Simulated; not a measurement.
**Na vacancy plus H vacancy in NaH: levels by PBEsol and G0W0**

Where do the states of Na vacancy plus H vacancy in NaH lie, and how far does G0W0 move them?

Program: an electronic-structure code. Level of theory: PBEsol, HSE06 and G0W0 in a supercell, plane waves, PAW. Results are calculated unless marked as measured.

**1. Starting point**

The cell holds 30 atoms: 15 Na and 15 H. Its edges and angles: a = 8.452 Å, b = 8.452 Å, c = 8.452 Å, α = 109.5°, β = 109.5°, γ = 109.5°. It derives from NaH. Nearest the centre at fractional (0.875, 0.875, 0.000): H30 at 2.88 Å, H19 at 2.88 Å, H20 at 2.88 Å, H27 at 2.88 Å, Na6 at 2.90 Å, Na13 at 2.90 Å, Na5 at 2.90 Å, Na12 at 2.90 Å.

The structure was relaxed with PBEsol (ions only). The runs that relaxed it are not among those shown.

**2. The perfect supercell: PBEsol**

This step: DFT, PBEsol, plane waves, PAW; PAW set soft_1.

Contents of input.yaml:

```yaml
crystal:
  lattice:
    - [-4.88, 4.88, 4.88]
    - [4.88, -4.88, 4.88]
    - [4.88, 4.88, -4.88]
  atoms:
    - { symbol: Na, position: [0.0, 0.0, 0.0] }
    - { symbol: Na, position: [0.25, 0.25, 0.5] }
    - { symbol: Na, position: [0.5, 0.5, 0.0] }
    - { symbol: Na, position: [0.75, 0.75, 0.5] }
    - { symbol: Na, position: [0.25, 0.5, 0.25] }
    - { symbol: Na, position: [0.5, 0.75, 0.75] }
    - { symbol: Na, position: [0.75, 0.0, 0.25] }
    - { symbol: Na, position: [0.0, 0.25, 0.75] }
    - { symbol: Na, position: [0.5, 0.0, 0.5] }
    - { symbol: Na, position: [0.75, 0.25, 0.0] }
    - { symbol: Na, position: [0.0, 0.5, 0.5] }
    - { symbol: Na, position: [0.25, 0.75, 0.0] }
    - { symbol: Na, position: [0.75, 0.5, 0.75] }
    - { symbol: Na, position: [0.0, 0.75, 0.25] }
    - { symbol: Na, position: [0.25, 0.0, 0.75] }
    - { symbol: Na, position: [0.5, 0.25, 0.25] }
    - { symbol: H, position: [0.5, 0.5, 0.5] }
    - { symbol: H, position: [0.75, 0.75, 0.0] }
    - { symbol: H, position: [0.0, 0.0, 0.5] }
    - { symbol: H, position: [0.25, 0.25, 0.0] }
    - { symbol: H, position: [0.75, 0.0, 0.75] }
    - { symbol: H, position: [0.0, 0.25, 0.25] }
    - { symbol: H, position: [0.25, 0.5, 0.75] }
    - { symbol: H, position: [0.5, 0.75, 0.25] }
    - { symbol: H, position: [0.0, 0.5, 0.0] }
    - { symbol: H, position: [0.25, 0.75, 0.5] }
    - { symbol: H, position: [0.5, 0.0, 0.0] }
    - { symbol: H, position: [0.75, 0.25, 0.5] }
    - { symbol: H, position: [0.25, 0.0, 0.25] }
    - { symbol: H, position: [0.5, 0.25, 0.75] }
    - { symbol: H, position: [0.75, 0.5, 0.25] }
    - { symbol: H, position: [0.0, 0.75, 0.75] }
kpoints:
  mp_grid: { grid: [2, 2, 2] }
hamiltonian:
  xc: pbesol
  pseudopotentials: { kind: paw, paw: { folder: soft_1 }, xc_functional: pbe }
scf:
  occupations: { method: fixed }
  n_extra_bands: 11
output:
  eigenvalues: true
```

The run is started by

```bash
dft run input.yaml --threads 4 --pin off --max-ram 17510MiB --backend cpu --events-out ev --progress --plain --runs-dir out
```

Numbers of over 12 decimals in the logs are rounded to 6 here.

What it wrote:

```text
scf.n_extra_bands = 11 over 80 filled bands (N_el = 160.0): the run solves 91 bands
Engine: dft, aarch64-unknown-linux-gnu
Pseudopotentials: kind: paw
Pseudopotential: Na, paw, valence charge 9, recommended cutoff 420 eV (normal), soft_1/Na.paw
Pseudopotential: H, paw, valence charge 1, recommended cutoff 420 eV (normal), soft_1/H.paw
Functional definition: PBEsol
  exchange = pbesol_x
  correlation = pbesol_c
[...]
E_core_change = 0.875101  (= ΣΔE_core)
  E_smearing   = -0.000000  (= −TS)
  E_closure    = 0.000000  (closes the sum)
  Σ components = -23870.454677   (vs F -23870.454677, Δ=0.00e0)
--- Band table (eV) ---
  k-point 0: bands = [... 76 lower, -0.5978, 0.4463, 0.4463, 0.4463, 4.9745, 4.9745, 4.9745, 6.2491, ... 7 higher]
  k-point 1: bands = [... 76 lower, 0.1202, 0.1202, 0.5041, 0.5041, 4.9051, 4.9051, 4.9051, 4.9052, ... 7 higher]
  k-point 2: bands = [... 76 lower, 0.6209, 0.6209, 0.6209, 0.6209, 4.1408, 4.1408, 4.1408, 4.1408, ... 7 higher]
[key lines of the parts left out:]
SCF converged after 7 iterations
Free energy (F): -23870.454677 eV
Fermi energy:    0.620931 eV
```

Wall time 1.2 s (4 threads of Arm Neoverse V2, shared host); peak memory 0.8 GiB.

This step gave:

```yaml
gap: 3.520 eV
valence_top_at: k = (-0.500, -0.500, -0.500)
conduction_bottom_at: k = (-0.500, -0.500, -0.500)
least_direct_gap: 3.520 eV
```

In a supercell the zone is folded, so edges from different points of the primitive zone can meet at one k.

**3. The perfect supercell: G0W0**

G0W0 replaces the xc potential by the self-energy, built once from these orbitals. Only a window of levels is corrected, while the sums run over the empty bands that the input names. This step takes PAW set soft_1 files.

This step: G0W0 on PBEsol, plane waves, PAW; PAW set soft_1.

Changes to input.yaml since step 2:

```diff
@@ -45,4 +45,6 @@
   occupations: { method: fixed }
-  n_extra_bands: 11
-output:
-  eigenvalues: true
+gw:
+  n_empty_bands: 553
+  ecut_chi: 90.0
+  qp_bands: [v5, c5]
+  screening: { model: contour_deformation }
```

What it wrote:

```text
[...]
Crystal: 32 atoms, lattice volume = 464.857 Å³
Basis set: ecut = 420 eV, 8949 PW (Γ)
Bands: 112, of which v1, the nominal top of the filled ones, is band 80 counted from 1 (79 counted from 0)
Symmetry: 768 space group operations
[...]
k-points: 3 of 8
[...]
0    83      4.9745    -3.9691    -3.1869    -7.9164  0.7992     5.7448     5.7350  root
[...]
2    82      4.1408    -3.5462    -3.1531    -7.4779  0.8063     4.9288     4.9195  root
     2    83      4.1408    -3.5462    -3.1531    -7.4779  0.8063     4.9288     4.9195  root
     2    84      4.1408    -3.5462    -3.1531    -7.4779  0.8063     4.9288     4.9195  root
     2    85      6.3490    -3.3683    -3.5108    -7.6618  0.7866     7.1446     7.1317  root
[key lines of the parts left out:]
SCF converged after 7 iterations
Free energy (F): -23870.454677 eV
Fermi energy:    0.620923 eV
```

It took 2.7 min on 4 threads; peak memory 3.8 GiB.

Numbers from this step:

```
bands summed                                 : 633
RPA ε∞ on this mesh (eigenvalues)            : 3.092, 3.092, 3.092
plane waves in the screening matrix          : 935
G0W0 gap on the mesh                         : 5.672 eV
k of the valence top                         : -0.5, -0.5, -0.5
k of the conduction bottom                   : -0.5, -0.5, -0.5
starting gap on the mesh                     : 3.520 eV
least direct G0W0 gap on the computed points : 5.672 eV
```

The gap on the mesh goes from 3.52 eV to 5.67 eV, a correction of +2.15 eV. Between the two edge states, bare exchange in place of the xc potential would open the gap by 7.61 eV, and correlation takes back 5.46 eV.

**4. The perfect supercell: HSE06**

HSE06 mixes in a quarter of exact exchange at short range. Exchange couples all pairs of k points, which makes a full band path dear, so levels are read on the mesh and at chosen points.

This step: DFT, HSE06, plane waves, PAW; PAW set soft_1.

Changes to input.yaml since step 3:

```diff
@@ -41,10 +41,8 @@
 hamiltonian:
-  xc: pbesol
-  pseudopotentials: { kind: paw, paw: { folder: soft_1 }, xc_functional: pbe }
+  xc: hse06
+  pseudopotentials: { kind: paw, paw: { folder: soft_1 } }
 scf:
   occupations: { method: fixed }
-gw:
-  n_empty_bands: 553
-  ecut_chi: 90.0
-  qp_bands: [v5, c5]
-  screening: { model: contour_deformation }
+  n_extra_bands: 7
+output:
+  eigenvalues: true
```

What it wrote:

```text
[...]
davidson cushion auto → on  (no smearing: the cushion is to keep the highest requested band from converging to the state above it; pin scf.eigensolver.cushion to override)
Crystal: 32 atoms, lattice volume = 464.857 Å³
Basis set: ecut = 420 eV, 8949 PW (Γ)
Bands: 87, of which v1, the nominal top of the filled ones, is band 80 counted from 1 (79 counted from 0)
Symmetry: 768 space group operations
[...]
k-points: 3 of 8
[...]
Free energy (F): -24046.377652 eV
Frozen-core exchange: fock
[...]
Internal energy: -24046.377652 eV  (E = F + TS)
E sigma→0 (E₀):  -24046.377652 eV
Fermi energy:    -0.137373 eV
[...]
--- Band table (eV) ---
  k-point 0: bands = [... 76 lower, -1.3817, -0.3118, -0.3118, -0.3118, 5.4560, 5.4560, 5.4560, 6.7550, ... 3 higher]
  k-point 1: bands = [... 76 lower, -0.6579, -0.6579, -0.2578, -0.2578, 5.4039, 5.4039, 5.4039, 5.4039, ... 3 higher]
  k-point 2: bands = [... 76 lower, -0.1374, -0.1374, -0.1374, -0.1374, 4.6081, 4.6081, 4.6081, 4.6081, ... 3 higher]
```

Run time: 33 s. Hardware: 4 threads; peak memory 3.2 GiB; 2 min of CPU time.

This step gave:

```
gap                  : 4.745 eV
valence top at       : k = (-0.500, -0.500, -0.500)
conduction bottom at : k = (-0.500, -0.500, -0.500)
least direct gap     : 4.745 eV
```

The gap stands +1.23 eV against PBEsol.

**5. Is the closed shell lowest? The triplet at this geometry**

This step: DFT, PBEsol, plane waves, PAW; PAW set soft_1.

Contents of input.yaml:

```yaml
crystal:
  lattice:
    - [-4.88, 4.88, 4.88]
    - [4.88, -4.88, 4.88]
    - [4.88, 4.88, -4.88]
  atoms:
    - { symbol: Na, position: [0.2465259037, 0.2465259037, 0.49390922] }
    - { symbol: Na, position: [0.4842146244, 0.4842146244, 0.0] }
    - { symbol: Na, position: [0.7526166837, 0.7526166837, 0.50609078] }
    - { symbol: Na, position: [0.2393470682, 0.4807449683, 0.2413979001] }
    - { symbol: Na, position: [0.4835480345, 0.7548457215, 0.728702313] }
    - { symbol: Na, position: [0.7548457215, 0.0261434085, 0.271297687] }
    - { symbol: Na, position: [-0.0020508319, 0.2393470682, 0.7586020999] }
    - { symbol: Na, position: [0.5006120638, 0.0006120638, 0.5] }
    - { symbol: Na, position: [0.7526166837, 0.2465259037, 0.0] }
    - { symbol: Na, position: [0.0006120638, 0.5006120638, 0.5] }
    - { symbol: Na, position: [0.2465259037, 0.7526166837, 0.0] }
    - { symbol: Na, position: [0.7548457215, 0.4835480345, 0.728702313] }
    - { symbol: Na, position: [0.0261434085, 0.7548457215, 0.271297687] }
    - { symbol: Na, position: [0.2393470682, -0.0020508319, 0.7586020999] }
    - { symbol: Na, position: [0.4807449683, 0.2393470682, 0.2413979001] }
    - { symbol: H, position: [0.5038826394, 0.5038826394, 0.5051100712] }
    - { symbol: H, position: [-0.0012274318, -0.0012274318, 0.4948899288] }
    - { symbol: H, position: [0.2602037252, 0.2602037252, 0.0] }
    - { symbol: H, position: [0.7276005567, -0.0036360852, 0.7312366419] }
    - { symbol: H, position: [-0.0036360852, 0.265127273, 0.2687633581] }
    - { symbol: H, position: [0.2677021424, 0.5100077125, 0.7576944299] }
    - { symbol: H, position: [0.5100077125, 0.7523132826, 0.2423055701] }
    - { symbol: H, position: [-0.0012274318, 0.5038826394, 0.0] }
    - { symbol: H, position: [0.2492521323, 0.7492521323, 0.5] }
    - { symbol: H, position: [0.5038826394, -0.0012274318, 0.0] }
    - { symbol: H, position: [0.7492521323, 0.2492521323, 0.5] }
    - { symbol: H, position: [0.265127273, -0.0036360852, 0.2687633581] }
    - { symbol: H, position: [0.5100077125, 0.2677021424, 0.7576944299] }
    - { symbol: H, position: [0.7523132826, 0.5100077125, 0.2423055701] }
    - { symbol: H, position: [-0.0036360852, 0.7276005567, 0.7312366419] }
kpoints:
  mp_grid: { grid: [2, 2, 2] }
hamiltonian:
  xc: pbesol
  pseudopotentials: { kind: paw, paw: { folder: soft_1 }, xc_functional: pbe }
scf:
  occupations: { method: fermi_dirac, width: 0.01 }
  n_extra_bands: 14
output:
  eigenvalues: true
magnetization:
  spin_polarized: true
  initial_magnetization: 2.0
  spin_locking: { lock_magnetization: hard }
```

What it wrote:

```text
Warning: the band count 90 (scf.n_extra_bands) hosts the net moment |M| = 2.0000 μB (N_el = 150) but caps the reachable moment at 2·n_bands − N_el = 30.0000 μB, below the 106 bands that the automatic rule leaves for it — a moment growing past the seed, or the majority channel's smearing tail, pins there with fewer empty majority states than that count leaves; raise or omit scf.n_extra_bands unless the cap is intended
[...]
k-point 0 ↑: bands = [... 71 lower, -0.8078, -0.4589, -0.0850, -0.0448, 3.0138, 4.6486, 4.6885, 4.6885, ... 11 higher]
  k-point 1 ↑: bands = [... 71 lower, -0.4156, -0.3048, -0.1393, -0.0435, 3.2524, 4.3655, 4.5956, 4.6298, ... 11 higher]
  k-point 2 ↑: bands = [... 71 lower, -0.4235, -0.3836, -0.1610, -0.0498, 3.2718, 4.4135, 4.5548, 4.6272, ... 11 higher]
  k-point 3 ↓: bands = [... 71 lower, 0.2005, 0.2842, 0.2842, 0.3977, 3.8566, 3.8835, 3.8835, 4.2132, ... 11 higher]
[key lines of the parts left out:]
SCF converged after 12 iterations
Magnetization: 2.0000 μB (76.0000 up, 74.0000 down)
Free energy (F): -22374.494196 eV
Fermi energy:    1.961852 (↑ 3.744623, ↓ 0.179081) eV
```

The job ended after 4.9 s (4 threads; peak memory 1 GiB; 18 s of CPU time).

**6. The defect cell: PBEsol**

Changes to input.yaml since step 5:

```diff
@@ -42,9 +42,17 @@
 scf:
-  occupations: { method: fermi_dirac, width: 0.01 }
-  n_extra_bands: 14
+  occupations: { method: fixed }
+  n_extra_bands: 11
 output:
   eigenvalues: true
-magnetization:
-  spin_polarized: true
-  initial_magnetization: 2.0
-  spin_locking: { lock_magnetization: hard }
+  band_densities:
+    - { bands: [v5, v5] }
+    - { bands: [v4, v4] }
+    - { bands: [v3, v3] }
+    - { bands: [v2, v2] }
+    - { bands: [v1, v1] }
+    - { bands: [c1, c1] }
+    - { bands: [c2, c2] }
+    - { bands: [c3, c3] }
+    - { bands: [c4, c4] }
+    - { bands: [c5, c5] }
+  volumetric_format: npy
```

What it wrote:

```text
[...]
Crystal: 30 atoms, lattice volume = 464.857 Å³
Basis set: ecut = 420 eV, 8949 PW (Γ)
Bands: 86, of which v1, the nominal top of the filled ones, is band 75 counted from 1 (74 counted from 0)
Symmetry: 8 space group operations
[...]
k-points: 4 of 8
[...]
SCF iter   1: F=—  HF=-22381.874891 eV  |F-HF|=—  |Δ(HF+E_count)|=         —  Δρ=4.63e-2  dr2=1.30e1  ethr=3.10e-3  ⟨swp⟩=5.0  Hψ=1229  notcnv=0  defer=30
[...]
SCF iter   9: F=-22377.425421 eV  HF=-22377.425421 eV  |F-HF|=2.33e-8  |Δ(HF+E_count)|=   3.68e-7  Δρ=2.31e-6  dr2=1.76e-8  ethr=6.67e-11  ⟨swp⟩=4.2  Hψ=1106  notcnv=0
SCF 1 converged in 9 iterations: F = -22377.425421 eV  dr2 = 1.76e-8
[...]
SCF converged after 9 iterations
Free energy (F): -22377.425421 eV
[...]
Internal energy: -22377.425421 eV  (E = F + TS)
E sigma→0 (E₀):  -22377.425421 eV
Fermi energy:    0.527542 eV
[...]
--- Band table (eV) ---
  k-point 0: bands = [... 71 lower, -0.4800, -0.1650, 0.2117, 0.3254, 3.1393, 4.8269, 4.8449, 4.8449, ... 7 higher]
  k-point 1: bands = [... 71 lower, -0.0490, 0.0095, 0.1866, 0.3044, 3.3930, 4.5349, 4.7400, 4.7721, ... 7 higher]
  k-point 2: bands = [... 71 lower, -0.0742, -0.0658, 0.1698, 0.3071, 3.4198, 4.5663, 4.7000, 4.7788, ... 7 higher]
  k-point 3: bands = [... 71 lower, 0.3646, 0.3688, 0.3688, 0.5275, 3.8795, 3.8795, 3.9563, 3.9770, ... 7 higher]
--- Band densities, each state counted as filled ---
  window                                       electrons  max residual (eV)  cut levels
  bands: [v5, v5]                               2.000000             2.1e-5           1
  bands: [v4, v4]                               2.000000             2.1e-5           0
  bands: [v3, v3]                               2.000000             1.9e-5           1
  bands: [v2, v2]                               2.000000             2.1e-5           1
  bands: [v1, v1]                               2.000000             1.7e-5           0
  bands: [c1, c1]                               2.000000             3.4e-4           1
  bands: [c2, c2]                               2.000000             1.1e-4           1
  bands: [c3, c3]                               2.000000             1.1e-4           1
  bands: [c4, c4]                               2.000000             1.1e-6           1
  bands: [c5, c5]                               2.000000             6.0e-7           1
```

Run time: 7 s. Hardware: 4 threads; peak memory 1.1 GiB; 27 s of CPU time.

This step gave:

- highest filled to lowest empty level: 2.612 eV
- highest filled level at: k = (-0.500, -0.500, -0.500)
- lowest empty level at: k = Γ
- least direct gap: 2.814 eV

Levels on the run's own zero; densities are means over the k mesh. Frontier bands, by row:

| band | lowest (eV) | highest (eV) | share of its density within 3 A of the centre | share of the cell's volume | participation ratio |
| --- | --- | --- | --- | --- | --- |
| v5 | -0.6235 | 0.3283 | 0.1702 | 0.2429 | 0.1759 |
| v4 | -0.48 | 0.3646 | 0.1832 | 0.2429 | 0.1496 |
| v3 | -0.165 | 0.3688 | 0.2326 | 0.2429 | 0.1737 |
| v2 | 0.1698 | 0.3688 | 0.2124 | 0.2429 | 0.1687 |
| v1 | 0.3044 | 0.5275 | 0.2627 | 0.2429 | 0.1368 |
| c1 | 3.139 | 3.88 | 0.6049 | 0.2429 | 0.2322 |
| c2 | 3.88 | 4.827 | 0.1181 | 0.2429 | 0.6722 |
| c3 | 3.956 | 4.845 | 0.2201 | 0.2429 | 0.8051 |
| c4 | 3.977 | 4.845 | 0.2832 | 0.2429 | 0.767 |
| c5 | 4.251 | 5.74 | 0.2258 | 0.2429 | 0.7942 |

Band density in the ab plane at fractional z = 0.000, through the centre, with atoms of Na and H within 0.45 Å of it.

Values in units of 1e-2 Å⁻³, 13 rows by 16 columns, each cell a mean:
```
0.0 0.0 0.1 0.1 0.1 0.3 1.0 3.3 3.7 1.0 0.3 0.1 0.0 0.0 0.0 0.0
0.0 0.1 0.1 0.1 0.1 0.2 0.4 0.6 0.5 0.2 0.1 0.0 0.0 0.0 0.0 0.0
0.1 0.1 0.1 0.2 0.4 0.1 0.1 0.1 0.1 0.1 0.0 0.0 0.0 0.0 0.0 0.0
0.1 0.2 0.1 0.3 0.3 0.1 0.2 0.2 0.1 0.0 0.0 0.0 0.0 0.0 0.0 0.1
0.6 0.5 0.2 0.1 0.1 0.2 0.3 0.2 0.1 0.0 0.0 0.0 0.0 0.0 0.1 0.3
3.3 1.5 0.4 0.1 0.1 0.2 0.2 0.1 0.1 0.0 0.0 0.1 0.1 0.1 0.4 1.7
6.4 1.5 0.3 0.1 0.1 0.1 0.1 0.7 0.6 0.1 0.2 0.2 0.1 0.2 1.0 4.8
1.2 0.5 0.2 0.1 0.0 0.0 0.0 0.1 0.1 0.2 0.3 0.2 0.1 0.2 0.7 1.6
0.3 0.1 0.1 0.0 0.0 0.0 0.0 0.1 0.1 0.2 0.2 0.1 0.1 0.1 0.2 0.3
0.1 0.1 0.0 0.0 0.0 0.0 0.0 0.1 0.1 0.1 0.1 0.3 0.6 0.1 0.1 0.1
0.0 0.0 0.0 0.0 0.0 0.0 0.1 0.1 0.2 0.2 0.1 0.1 0.2 0.1 0.1 0.1
0.0 0.0 0.0 0.0 0.0 0.1 0.2 0.6 1.1 0.9 0.4 0.1 0.1 0.1 0.1 0.1
0.0 0.0 0.0 0.1 0.1 0.2 0.8 3.3 6.4 2.1 0.5 0.2 0.1 0.1 0.0 0.0
```
Columns run along a (8.5 Å), rows up along b (8.5 Å). Atoms in or near the plane, at fractional coordinates: Na at (0.48, 0.48), Na at (0.75, 0.25), Na at (0.25, 0.75), H at (0.26, 0.26), H at (0.00, 0.50), H at (0.50, 0.00).

Band density in the ab plane at fractional z = 0.000, through the centre, with atoms of Na and H within 0.45 Å of it.

Ten steps, logarithmic in the rise over the least value, from '_' (0.00 Å⁻³) to '@' (0.27 Å⁻³), each cell a mean:
```
__________________..::----::..__________________
__________________....::....____________________
________________________________________________
________________________________________________
____________..__________________________________
__________::::__________________________________
__________....__________________________________
____________________..__________________________
__________________....__________________________
......________________________________________..
--::..__________________..__________________..::
==--..________________::--..________________..--
--::..________________::::__________________::--
....____....::::::..__________....__________..::
..____..::--======::..________..____________....
____..::--++****++==::__________________________
__..::--++##%%%%**==::__________________________
__..::==**%%@@%%**==::____________..::..________
__..::==**%%%%##++--..____________..::__________
__..::--++****++--::..__________________________
__..::----====--::..____________________________
____..::::::::::..____........__________________
______..........____..::--::..__________________
__________________....--==--..__________________
```
Columns run along a (8.5 Å), rows up along b (8.5 Å). Atoms in or near the plane, at fractional coordinates: Na at (0.48, 0.48), Na at (0.75, 0.25), Na at (0.25, 0.75), H at (0.26, 0.26), H at (0.00, 0.50), H at (0.50, 0.00).

The triplet lies +2.93 eV from this closed shell.

(Continued in part 2 of 2.)

[Paths, hosts, dates, memory and timing lines, banners, echoed tables and standing remarks are left out of the program output.]

[Logs are printed without paths, hosts, clocks, repeated set-up lines and the standing remarks that a program may print on its own settings, such as how far it seeks lower states.]

[Runs of the session that timed out or met a known fault of the program may be left out.]

[Cells called generated may have been cut or substituted from an entry of the Crystallography Open Database or the Materials Project.]

[Hosts, paths, dates, database ids (printed as entryN), source tags and the programs' standing remarks are cut or masked in the printed files.]
